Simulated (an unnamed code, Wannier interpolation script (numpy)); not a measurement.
# Strain and the Hall conductivities of InTe

How sensitive is the Hall response of InTe to the lattice?

Main program and level: unnamed code; LDA, plane waves, spinors with spin–orbit coupling; Wannier interpolation.

**1. Set-up**

The structure is cubic, space group Fm-3m (No. 225). Conventional cell: a = 6.160 Å, b = 6.160 Å, c = 6.160 Å, α = 90.00°, β = 90.00°, γ = 90.00°. Nearest to In lie 6 Te at 3.08 Å. Te has 6 In at 3.08 Å nearest. Farther neighbours and most contacts between anions are not listed.

The cell is taken from the Crystallography Open Database. 

**2. The state with spin–orbit coupling, the unnamed code**

Without spin–orbit coupling the spin Hall conductivity of a non-magnetic crystal vanishes, so the run uses two-component states. It also sets the energy scale for the windows of the Wannier step. A path through the zone is solved too, as a test for the model.

input.yaml reads:

```yaml
crystal:
  lattice:
    - [0.0, 3.08, 3.08]
    - [3.08, 0.0, 3.08]
    - [3.08, 3.08, 0.0]
  atoms:
    - { symbol: In, position: [0.0, 0.0, 0.0] }
    - { symbol: Te, position: [0.5, 0.5, 0.5] }
kpoints:
  mp_grid: { grid: [6, 6, 6] }
  band_path:
    path:
      - [0.0, 0.0, 0.0]
      - [0.5, 0.0, 0.5]
      - [0.625, 0.25, 0.625]
      - [0.375, 0.375, 0.75]
      - [0.0, 0.0, 0.0]
      - [0.5, 0.5, 0.5]
    npoints: 15
scf:
  occupations: { method: fermi_dirac, width: 0.05 }
  n_extra_bands: 9
  max_iter: 120
hamiltonian:
  xc: lda
magnetization:
  noncollinear: true
  spin_orbit: true
output:
  write_bands: true
  eigenvalues: true
checkpoint:
  write: ck
```

Started as:

```sh
$ dft run input.yaml --threads 4 --pin off --max-ram 9216MiB --backend cpu --events-out ev --progress --plain --runs-dir out
```

Numbers of over 12 decimals in the logs are rounded to 6 here.

Log:

```text
scf.n_extra_bands = 9 over 29 filled bands (N_el = 29.0): the run solves 38 bands
Engine: dft, x86_64-unknown-linux-gnu
Pseudopotentials: kind: paw_fr
Pseudopotential: In, paw_fr, valence charge 13, recommended cutoff 420 eV (normal), In.paw#standard-fr
Pseudopotential: Te, paw_fr, valence charge 16, recommended cutoff 420 eV (normal), Te.paw#standard-fr
Functional definition: SPW92
[...]
k-point 0: bands = [... 25 lower, 7.3104, 8.2402, 8.2402, 8.2402, 8.2402, 14.2764, 14.2764, 15.0325, ... 5 higher]
  k-point 1: bands = [... 25 lower, 7.6287, 8.2738, 8.2738, 9.5287, 9.5287, 13.1003, 13.1003, 13.5861, ... 5 higher]
  k-point 2: bands = [... 25 lower, 7.7775, 8.3941, 8.3941, 10.4140, 10.4140, 11.8133, 11.8133, 12.2022, ... 5 higher]
  k-point 15: bands = [... 25 lower, 4.6832, 5.6469, 5.6469, 8.7734, 8.7734, 13.3012, 13.3012, 13.6481, ... 5 higher]
[key lines of the parts left out:]
SCF converged after 8 iterations
Magnetization: |M| = 0.0000 μB,  M = (+0.0000, +0.0000, +0.0000) μB
Free energy (F): -12289.343282 eV
Fermi energy:    9.349491 eV
```

Elapsed: 5.3 s, on 4 threads of AMD EPYC 9R14 (Zen 4), shared host; peak memory 0.62 GiB; 19 s of CPU time.

This step gave:

```yaml
fermi_energy: 9.349 eV
```

The run, held to time reversal, converged; its Fermi energy lies at 9.35 eV on this program's zero.

**3. Overlaps and projections**

The dense sums are done on a tight-binding model made from this coarse mesh. The frozen window covers the Fermi energy, where the model has to be best; the outer window reaches high to give the trial orbitals states to project on.

Trial orbitals: In 5s, In 5p, Te 5s and Te 5p (16 spinor functions). The windows are counted from the Fermi energy of the run before: outer to 12.3 eV above it, frozen to 1.9 eV.

input.yaml, the sections that differ from step 2:

```yaml
kpoints:
  mp_grid: { grid: [6, 6, 6] }
checkpoint:
  read: ck
output:
  wannier:
    kmesh: [4, 4, 4]
    projections:
      - { species: In, l: s, shell: 5 }
      - { species: In, l: p, shell: 5 }
      - { species: Te, l: s, shell: 5 }
      - { species: Te, l: p, shell: 5 }
    seedname: w
    disentanglement: { window: [-3.25, 21.7], frozen_window: [-3.25, 11.28] }
# crystal, scf, hamiltonian, magnetization: as in step 2
```

Log:

```text
[...]
Crystal: 2 atoms, lattice volume = 58.436 Å³
Basis set: ecut = 420 eV, 1139 PW (Γ)
Bands: 38, of which v1, the nominal top of the filled ones, is band 29 counted from 1 (28 counted from 0)
Symmetry: 48 space group operations + 48 with time reversal
[...]
k-points: 16 of 216
Projection manifold: j_resolved (fully-relativistic pseudo-atomic orbitals)
[...]
k-point 0: bands = [... 25 lower, 7.3105, 8.2402, 8.2402, 8.2402, 8.2402, 14.2764, 14.2764, 15.0325, ... 5 higher]
  k-point 1: bands = [... 25 lower, 7.6287, 8.2738, 8.2738, 9.5287, 9.5287, 13.1003, 13.1003, 13.5861, ... 5 higher]
  k-point 2: bands = [... 25 lower, 7.7775, 8.3941, 8.3941, 10.4140, 10.4140, 11.8133, 11.8133, 12.2022, ... 5 higher]
  k-point 15: bands = [... 25 lower, 4.6832, 5.6469, 5.6469, 8.7734, 8.7734, 13.3012, 13.3012, 13.6481, ... 5 higher]
[key lines of the parts left out:]
SCF converged after 3 iterations
Magnetization: |M| = 0.0000 μB,  M = (+0.0000, +0.0000, +0.0000) μB
Free energy (F): -12289.343282 eV
Fermi energy:    9.349501 eV
```

It took 8.4 s on 4 threads; peak memory 0.66 GiB; 28 s of CPU time.

The run wrote the overlaps, projections and energies for the next step.

**4. Interpolation on dense meshes**

The spin Berry curvature peaks sharply where spin–orbit coupling splits states near the Fermi energy, so the sum is repeated on finer meshes, and a temperature smooths the occupation step.

A script picks the subspace from the projections, lowers the spread by a short descent, and takes spin and orbital operators from the orthonormalised projections. Pairs of states closer than 0.02 eV are damped in the spin and orbital sums (the key broadening serves the optics alone). Meshes are rounded to multiples of the Wannier mesh, and the results are averaged over the point group, which imposes its zeros and equalities. The tops of the windows are set anew from the energies on the Wannier mesh. 

berry.in reads:

```
seed = w
model = projections
fermi_energy = 9.34949
temperature = 300
threads = 4
electrons = 9
meshes = 28 28 28  60 60 60  88 88 88
reduce_mesh = true
outer_window = -3.25 19.39
frozen_window = -3.25 11.53
subspace_iterations = 15
spread_steps = 150
start = atomic
broadening = 0.05
bands_file = bands.tsv
path = 0 0 0  0.5 0 0.5  0.625 0.25 0.625  0.375 0.375 0.75  0 0 0  0.5 0.5 0.5
check_window = 1.5
```

Started as:

```sh
$ python berry.py berry.in
```

Log:

```text
Wannier interpolation of Berry-phase quantities

 bands 50, functions 16, k-points 64 (4 4 4), neighbours 8
 states in the outer window: 18 to 28; frozen: 10 to 12
 subspace: Omega_I = 27.1890 A^2 after 12 iterations; least singular value of the projections 4.43e-01; spread descent 14 steps; share on the trial orbitals 0.9985
 total spread 38.9551 A^2
   n      centre (A)                     spread (A^2)
   1    0.0000    0.0000    0.0000     1.8329
   2    0.0000    0.0000    0.0000     1.8329
   3    0.0000    0.0000    0.0000     3.1841
   4    0.0000    0.0000    0.0000     3.1841
   5    0.0000    0.0000    0.0000     3.1841
   6    0.0000    0.0000    0.0000     3.1841
[...]
sums are averaged over 96 operations of the point group (48 with time reversal)
 Fermi level of the model for 9 electrons at 300 K: 9.5272 eV (+178 meV from the typed one)

 bands on the path within 1.5 eV of the Fermi level: miss against the run's own, r.m.s. 15.9 meV, largest 49 meV (338 levels)
 model ready after 2 s

 anomalous Hall conductivity at the Fermi level (S/cm)
   mesh            T = 0: yz          zx          xy    |  T: yz          zx          xy       seconds   points summed
   28   28   28          0.0         0.0         0.0  |         0.0         0.0         0.0       2.7     21952
   60   60   60          0.0         0.0         0.0  |         0.0         0.0         0.0       1.1      7680
   88   88   88          0.0         0.0         0.0  |         0.0         0.0         0.0       2.6     20992
 mesh 28 28 28: spin Hall z:xy x:yz y:zx      66.8      66.8      66.8; orbital    -624.2    -624.2    -624.2; Nernst   0.000   0.000   0.000
 mesh 60 60 60: spin Hall z:xy x:yz y:zx      66.6      66.6      66.6; orbital    -624.0    -624.0    -624.0; Nernst   0.000   0.000   0.000
 mesh 88 88 88: spin Hall z:xy x:yz y:zx      66.6      66.6      66.6; orbital    -623.9    -623.9    -623.9; Nernst   0.000   0.000   0.000
 largest part removed by the averaging on the shifted mesh 28 28 28 (noise of model and mesh): ahc 0, shc 0, ohc 1

 at the Fermi level, T = 300 K: states below 9.000, density of states 0.881 /eV a cell
[...]
plasma energies xx yy zz (eV):    6.806    6.806    6.806
[...]
spin Hall conductivity ((hbar/e) S/cm); rows current, columns field
   x         0.0        0.0        0.0
             0.0        0.0       66.6
             0.0      -66.6        0.0
   y         0.0        0.0      -66.6
             0.0        0.0        0.0
            66.6        0.0        0.0
   z         0.0       66.6        0.0
           -66.6        0.0        0.0
             0.0        0.0        0.0
 orbital (atom-centred) Hall conductivity ((hbar/e) S/cm); rows current, columns field
   x         0.0        0.0        0.0
             0.0        0.0     -623.9
             0.0      623.9        0.0
   y         0.0        0.0      623.9
             0.0        0.0        0.0
          -623.9        0.0        0.0
   z         0.0     -623.9        0.0
           623.9        0.0        0.0
             0.0        0.0        0.0
[...]
done after 8 s
```

Run time: 8.7 s. Hardware: 4 threads; peak memory 0.15 GiB; 29 s of CPU time.

Counting electrons on the dense mesh moves the Fermi energy by +178 meV from the typed one; the mesh and smearing of the self-consistent run and the miss of the model all enter. All sums of the script use the moved value.

The model follows the run's bands within 1.5 eV of the Fermi energy to 16 meV r.m.s. and 49 meV at worst, inside the 50 and 400 meV that were set as limits.

On the meshes from coarse to fine the spin Hall component z:xy at 300 K reads 67, 67 and 67 (hbar/e) S/cm. The last step changes it by under 1 %, so at the Fermi energy the sum has settled for this model.

T = 300 K, mesh [88, 88, 88]. The spin Hall conductivity, z:xy = x:yz = y:zx by shift of the Fermi energy, zero at the neutral filling:

shift of the Fermi energy (eV), spin Hall conductivity, z:xy = x:yz = y:zx ((hbar/e) S/cm) and a bar from the least value:
```
    -1.50        338 ################
    -1.40        264 ############
    -1.35        215 #########
    -1.25         95 ##
    -1.20         76 #
    -1.10         71 
    -1.00         72 
    -0.95         72 
    -0.85         73 
    -0.75         73 
    -0.70         72 
    -0.60         71 
    -0.55         71 
    -0.45         70 
    -0.35         69 
    -0.30         68 
    -0.20         67 
    -0.10         66 
    -0.05         66 
     0.00         67 
     0.05         67 
     0.10         68 
     0.20         72 
     0.30         81 #
     0.35         85 #
     0.45         93 ##
     0.55        104 ##
     0.60        111 ###
     0.70        126 ####
     0.75        136 ####
     0.85        159 ######
     0.95        193 ########
     1.00        218 #########
     1.10        300 ##############
     1.20        458 ########################
     1.25        528 ############################
     1.35        566 ##############################
     1.40        557 #############################
     1.50        440 ######################
```

**5. Self-consistent run, the unnamed code**

The cell is changed (axial strain -0.040, counted from the unstrained cell), and the chain is run anew.

The cell differs from the one that the last finished run ended in (a 4.356 → 4.316 Å, b 4.356 → 4.316 Å, c 4.356 → 4.446 Å, α 60.0 → 59.0°, β 60.0 → 59.0°, γ 60.0 → 62.0°).

input.yaml, the sections that differ from step 3:

```yaml
crystal:
  lattice:
    - [0.0, 3.14351184, 2.9568]
    - [3.14351184, 0.0, 2.9568]
    - [3.14351184, 3.14351184, 0.0]
  atoms:
    - { symbol: In, position: [0.0, 0.0, 0.0] }
    - { symbol: Te, position: [0.5, 0.5, 0.5] }
kpoints:
  mp_grid: { grid: [6, 6, 6] }
  band_path:
    path:
      - [0.0, 0.0, 0.0]
      - [0.0, 0.5, 0.5]
      - [0.25, 0.75, 0.5]
      - [0.0, 0.5, 0.0]
      - [0.0, 0.0, 0.0]
      - [0.5, 0.5, 0.0]
    npoints: 15
output:
  write_bands: true
  eigenvalues: true
checkpoint:
  write: ck
# scf, hamiltonian, magnetization: as in step 3
```

Started as:

```sh
$ dft run input.yaml --threads 4 --pin off --max-ram 9216MiB --backend cpu --events-out ev --progress --plain --runs-dir out
```

Log:

```text
[...]
Crystal: 2 atoms, lattice volume = 58.436 Å³
Basis set: ecut = 420 eV, 1169 PW (Γ)
Bands: 38, of which v1, the nominal top of the filled ones, is band 29 counted from 1 (28 counted from 0)
Symmetry: 16 space group operations + 16 with time reversal
[...]
k-points: 30 of 216
Projection manifold: j_resolved (fully-relativistic pseudo-atomic orbitals)
[...]
k-point 0: bands = [... 25 lower, 7.2035, 8.1234, 8.1234, 8.4304, 8.4304, 13.9835, 13.9835, 14.5335, ... 5 higher]
  k-point 1: bands = [... 25 lower, 7.6166, 8.2955, 8.2955, 9.5436, 9.5436, 12.8415, 12.8415, 13.2362, ... 5 higher]
  k-point 2: bands = [... 25 lower, 7.7723, 8.3867, 8.3867, 10.4356, 10.4356, 11.6404, 11.6404, 11.9230, ... 5 higher]
  k-point 29: bands = [... 25 lower, 5.2380, 5.9379, 5.9379, 6.3988, 6.3988, 12.2205, 12.2205, 15.8233, ... 5 higher]
[key lines of the parts left out:]
SCF converged after 6 iterations
Magnetization: |M| = 0.0000 μB,  M = (+0.0000, +0.0000, +0.0000) μB
Free energy (F): -12289.320605 eV
Fermi energy:    9.444320 eV
```

The job ended after 6.1 s (4 threads; peak memory 0.64 GiB; 23 s of CPU time).

Numbers from this step:

```
Fermi energy : 9.444 eV
```

The run, held to time reversal, converged; its Fermi energy lies at 9.44 eV on this program's zero.

**6. Wannier functions**

The Wannier step is made anew for this run.

Trial orbitals: In 5s, In 5p, Te 5s and Te 5p (16 spinor functions). The windows are counted from the Fermi energy of the run before: outer to 12.8 eV above it, frozen to 2.0 eV.

input.yaml, the sections that differ from step 5:

```yaml
kpoints:
  mp_grid: { grid: [6, 6, 6] }
checkpoint:
  read: ck
output:
  wannier:
    kmesh: [4, 4, 4]
    projections:
      - { species: In, l: s, shell: 5 }
      - { species: In, l: p, shell: 5 }
      - { species: Te, l: s, shell: 5 }
      - { species: Te, l: p, shell: 5 }
    seedname: w
    disentanglement:
      window: [-3.25, 22.2]
      frozen_window: [-3.25, 11.47]
      conv_tol: 1.0e-07
      mix: 0.5
    minimise: true
    conv_tol: 1.0e-05
    max_iter: 1500
    write_tb: true
# crystal, scf, hamiltonian, magnetization: as in step 5
```

Log:

```text
[...]
Crystal: 2 atoms, lattice volume = 58.436 Å³
Basis set: ecut = 420 eV, 1169 PW (Γ)
Bands: 38, of which v1, the nominal top of the filled ones, is band 29 counted from 1 (28 counted from 0)
Symmetry: 16 space group operations + 16 with time reversal
[...]
k-points: 30 of 216
Projection manifold: j_resolved (fully-relativistic pseudo-atomic orbitals)
[...]
k-point 2: bands = [... 25 lower, 7.7723, 8.3867, 8.3867, 10.4356, 10.4356, 11.6404, 11.6404, 11.9230, ... 5 higher]
  k-point 29: bands = [... 25 lower, 5.2380, 5.9379, 5.9379, 6.3988, 6.3988, 12.2205, 12.2205, 15.8233, ... 5 higher]
Wannier search: line search 1 of at most 1500: gauge-dependent spread (as the search counts it) 11.5452034 Å², largest recent change 2.6e0 Å² and fall left 1.7e-2 Å² against conv_tol 1.0e-5 Å², 0 stops escaped
[key lines of the parts left out:]
SCF converged after 3 iterations
Magnetization: |M| = 0.0000 μB,  M = (+0.0000, +0.0000, +0.0000) μB
Free energy (F): -12289.320605 eV
Fermi energy:    9.444329 eV
```

It took 13 s on 4 threads; peak memory 0.68 GiB; 43 s of CPU time.

Numbers from this step:

```
gauge-invariant spread                         : 25.14 Å²
total spread                                   : 31.39 Å²
line searches of the spread                    : 69
subspace iterations                            : 36
mean miss of frozen states between mesh points : 0.01187 eV
```

The run warns that some states missed the solver's threshold; the test on the path below shows whether that reached the model.

**7. Sums over the zone**

The script again builds its own model from the overlaps and sums it.

berry.in reads:

```
seed = w
model = projections
fermi_energy = 9.44432
temperature = 300
threads = 4
electrons = 9
meshes = 28 28 28  60 60 60  88 88 88
reduce_mesh = true
outer_window = -3.25 19.97
frozen_window = -3.25 11.72
subspace_iterations = 15
spread_steps = 150
start = atomic
broadening = 0.1
bands_file = bands.tsv
path = 0 0 0  0 0.5 0.5  0.25 0.75 0.5  0 0.5 -0  0 0 0  0.5 0.5 0
check_window = 1.5
```

Started as:

```sh
$ python berry.py berry.in
```

Log:

```text
Wannier interpolation of Berry-phase quantities

 bands 50, functions 16, k-points 64 (4 4 4), neighbours 12
 states in the outer window: 18 to 28; frozen: 10 to 14
 subspace: Omega_I = 27.0224 A^2 after 15 iterations; least singular value of the projections 3.96e-01; spread descent 15 steps; share on the trial orbitals 0.9969
 total spread 38.6981 A^2
   n      centre (A)                     spread (A^2)
   1    0.0000    0.0000    0.0000     1.8256
   2    0.0000    0.0000    0.0000     1.8256
   3    0.0000    0.0000    0.0000     3.1424
   4    0.0000    0.0000    0.0000     3.1424
   5    0.0000    0.0000    0.0000     3.1193
   6    0.0000    0.0000    0.0000     3.1193
[...]
sums are averaged over 32 operations of the point group (16 with time reversal)
 Fermi level of the model for 9 electrons at 300 K: 9.4989 eV (+55 meV from the typed one)

 bands on the path within 1.5 eV of the Fermi level: miss against the run's own, r.m.s. 27.5 meV, largest 110 meV (334 levels)
 model ready after 3 s

 anomalous Hall conductivity at the Fermi level (S/cm)
   mesh            T = 0: yz          zx          xy    |  T: yz          zx          xy       seconds   points summed
   28   28   28          0.0         0.0         0.0  |         0.0         0.0         0.0       2.7     21952
   60   60   60          0.0         0.0         0.0  |         0.0         0.0         0.0       2.2     18432
   88   88   88          0.0         0.0         0.0  |         0.0         0.0         0.0       6.3     53376
 mesh 28 28 28: spin Hall z:xy x:yz y:zx      70.3      66.6      63.4; orbital    -531.8    -673.6    -636.2; Nernst   0.000   0.000   0.000
 mesh 60 60 60: spin Hall z:xy x:yz y:zx      70.4      66.4      63.2; orbital    -532.2    -674.2    -636.0; Nernst   0.000   0.000   0.000
 mesh 88 88 88: spin Hall z:xy x:yz y:zx      70.4      66.4      63.2; orbital    -532.1    -674.0    -636.2; Nernst   0.000   0.000   0.000
 largest part removed by the averaging on the shifted mesh 28 28 28 (noise of model and mesh): ahc 0, shc 0, ohc 2

 at the Fermi level, T = 300 K: states below 8.999, density of states 1.042 /eV a cell
[...]
plasma energies xx yy zz (eV):    5.845    5.845    7.639
[...]
spin Hall conductivity ((hbar/e) S/cm); rows current, columns field
   x         0.0        0.0        0.0
             0.0        0.0       66.4
             0.0      -63.2        0.0
   y         0.0        0.0      -66.4
             0.0        0.0        0.0
            63.2        0.0        0.0
   z         0.0       70.4        0.0
           -70.4        0.0        0.0
             0.0        0.0        0.0
 orbital (atom-centred) Hall conductivity ((hbar/e) S/cm); rows current, columns field
   x         0.0        0.0        0.0
             0.0        0.0     -674.0
             0.0      636.2        0.0
   y         0.0        0.0      674.0
             0.0        0.0        0.0
          -636.2        0.0        0.0
   z         0.0     -532.1        0.0
           532.1        0.0        0.0
             0.0        0.0        0.0
[...]
done after 14 s
```

The job ended after 15 s (4 threads; peak memory 0.2 GiB; 52 s of CPU time).

Counting electrons on the dense mesh moves the Fermi energy by +55 meV from the typed one; the mesh and smearing of the self-consistent run and the miss of the model all enter. All sums of the script use the moved value.

The model follows the run's bands within 1.5 eV of the Fermi energy to 28 meV r.m.s. and 110 meV at worst, inside the 50 and 400 meV that were set as limits.

On the meshes from coarse to fine the spin Hall component z:xy at 300 K reads 70, 70 and 70 (hbar/e) S/cm. The last step changes it by under 1 %, so at the Fermi energy the sum has settled for this model.

(Continued in part 2 of 2.)

[Logs and program files are shortened in this print: banners, set-up blocks, solver, clock and traceback lines can be left out without a mark of their own.]

[Logs are printed without paths, hosts, clocks, repeated set-up lines and the standing remarks that a program may print on its own settings, such as how far it seeks lower states.]

[Hosts, paths, dates, database ids (printed as entryN), source tags and the programs' standing remarks are cut or masked in the printed files.]

[Where a cell is said to come from a database of computed structures, the database is the Materials Project.]

[Lattice constants of own cells that a recipe calls measured were typed without a cited source.]
